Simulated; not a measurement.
# Calculated records

Some values are withheld and marked by numbers in brackets.

```cif
data_mo
_symmetry_space_group_name_H-M 'P 1'
_symmetry_Int_Tables_number 1
_cell_length_a 5.2184
_cell_length_b 7.0365
_cell_length_c 27.1316
_cell_angle_alpha 90.000
_cell_angle_beta 90.000
_cell_angle_gamma 160.714
_cell_volume 329.05
loop_
_atom_site_label
_atom_site_type_symbol
_atom_site_fract_x
_atom_site_fract_y
_atom_site_fract_z
_atom_site_occupancy
Mo1 Mo 0.10567 0.10567 0.75172 1
Mo2 Mo 0.76548 0.26548 0.71272 1
Mo3 Mo 0.40641 0.40641 0.66547 1
Mo4 Mo 0.07817 0.57817 0.61862 1
Mo5 Mo 0.75000 0.75000 0.57103 1
Mo6 Mo 0.41667 0.91667 0.52368 1
Mo7 Mo 0.08333 0.08333 0.47632 1
Mo8 Mo 0.75000 0.25000 0.42897 1
Mo9 Mo 0.42183 0.42183 0.38138 1
Mo10 Mo 0.09359 0.59359 0.33453 1
Mo11 Mo 0.73452 0.73452 0.28728 1
Mo12 Mo 0.39433 0.89433 0.24828 1
_calc_subject 'Bands by layer and vacuum level of the (211) face of bcc Mo (12-atom slab)'
_calc_method 'DFT, PBEsol, plane-wave PAW, default files, scalar-relativistic'
_calc_program 'unnamed code'
_calc_settings_of_one_run 'cutoff 420 eV, 22×22×1 k-mesh, Fermi-Dirac occupations, smearing width 0.05 eV, photon energies (21.2, 150, 1486.7, 5414.7) eV, gaussian fwhm 0.45 eV, lorentzian fwhm at zero 0.05 eV, lorentzian slope 0.05 eV per eV, sample temperature 300 K, light linear, analyser angle 30 deg from the beam (unpolarised) or the polarisation (linear), emission gaussian fwhm 0.3 eV, DOS method Gaussian, spectral half width 0.1 eV, supercell matrix ([1, 0, 0], [0, 1, 0], [0, 0, 1]), paw'
_calc_cost '2 runs, 3.9 min in all on 4 threads of Intel Xeon Platinum 8488C (Sapphire Rapids), shared host (the runs of this entry)'
_calc_notes 'The program’s warnings: gradients without spin orbit and xc potential rough in thin density.'
_calc_work_function '[1]'
_calc_mo_4d_centre_of_the_filled_part_above_minus_10_ev_from_the_plotted_curve_middle '-2.79 eV'
_calc_mo_4d_centre_of_the_filled_part_above_minus_10_ev_from_the_plotted_curve_layer_1 '-2.17 eV'
_calc_mo_4d_centre_of_the_filled_part_above_minus_10_ev_from_the_plotted_curve_layer_3 '-3.03 eV'
```

Fill in the bracketed values.

[1] work function (Mo): 4.18 eV. The Fermi level of the (211) face of bcc Mo (12-atom slab) lies 4.18 eV below the vacuum.

[Logs are printed without paths, hosts, clocks, repeated set-up lines and the standing remarks that a program may print on its own settings, such as how far it seeks lower states.]

[Hosts, paths, dates, database ids (printed as entryN), source tags and the programs' standing remarks are cut or masked in the printed files.]

[Maps of the electrostatic potential energy from the program leave out the sawtooth potential of an applied field or a dipole correction, so their vacuum need not be flat; work functions include it.]
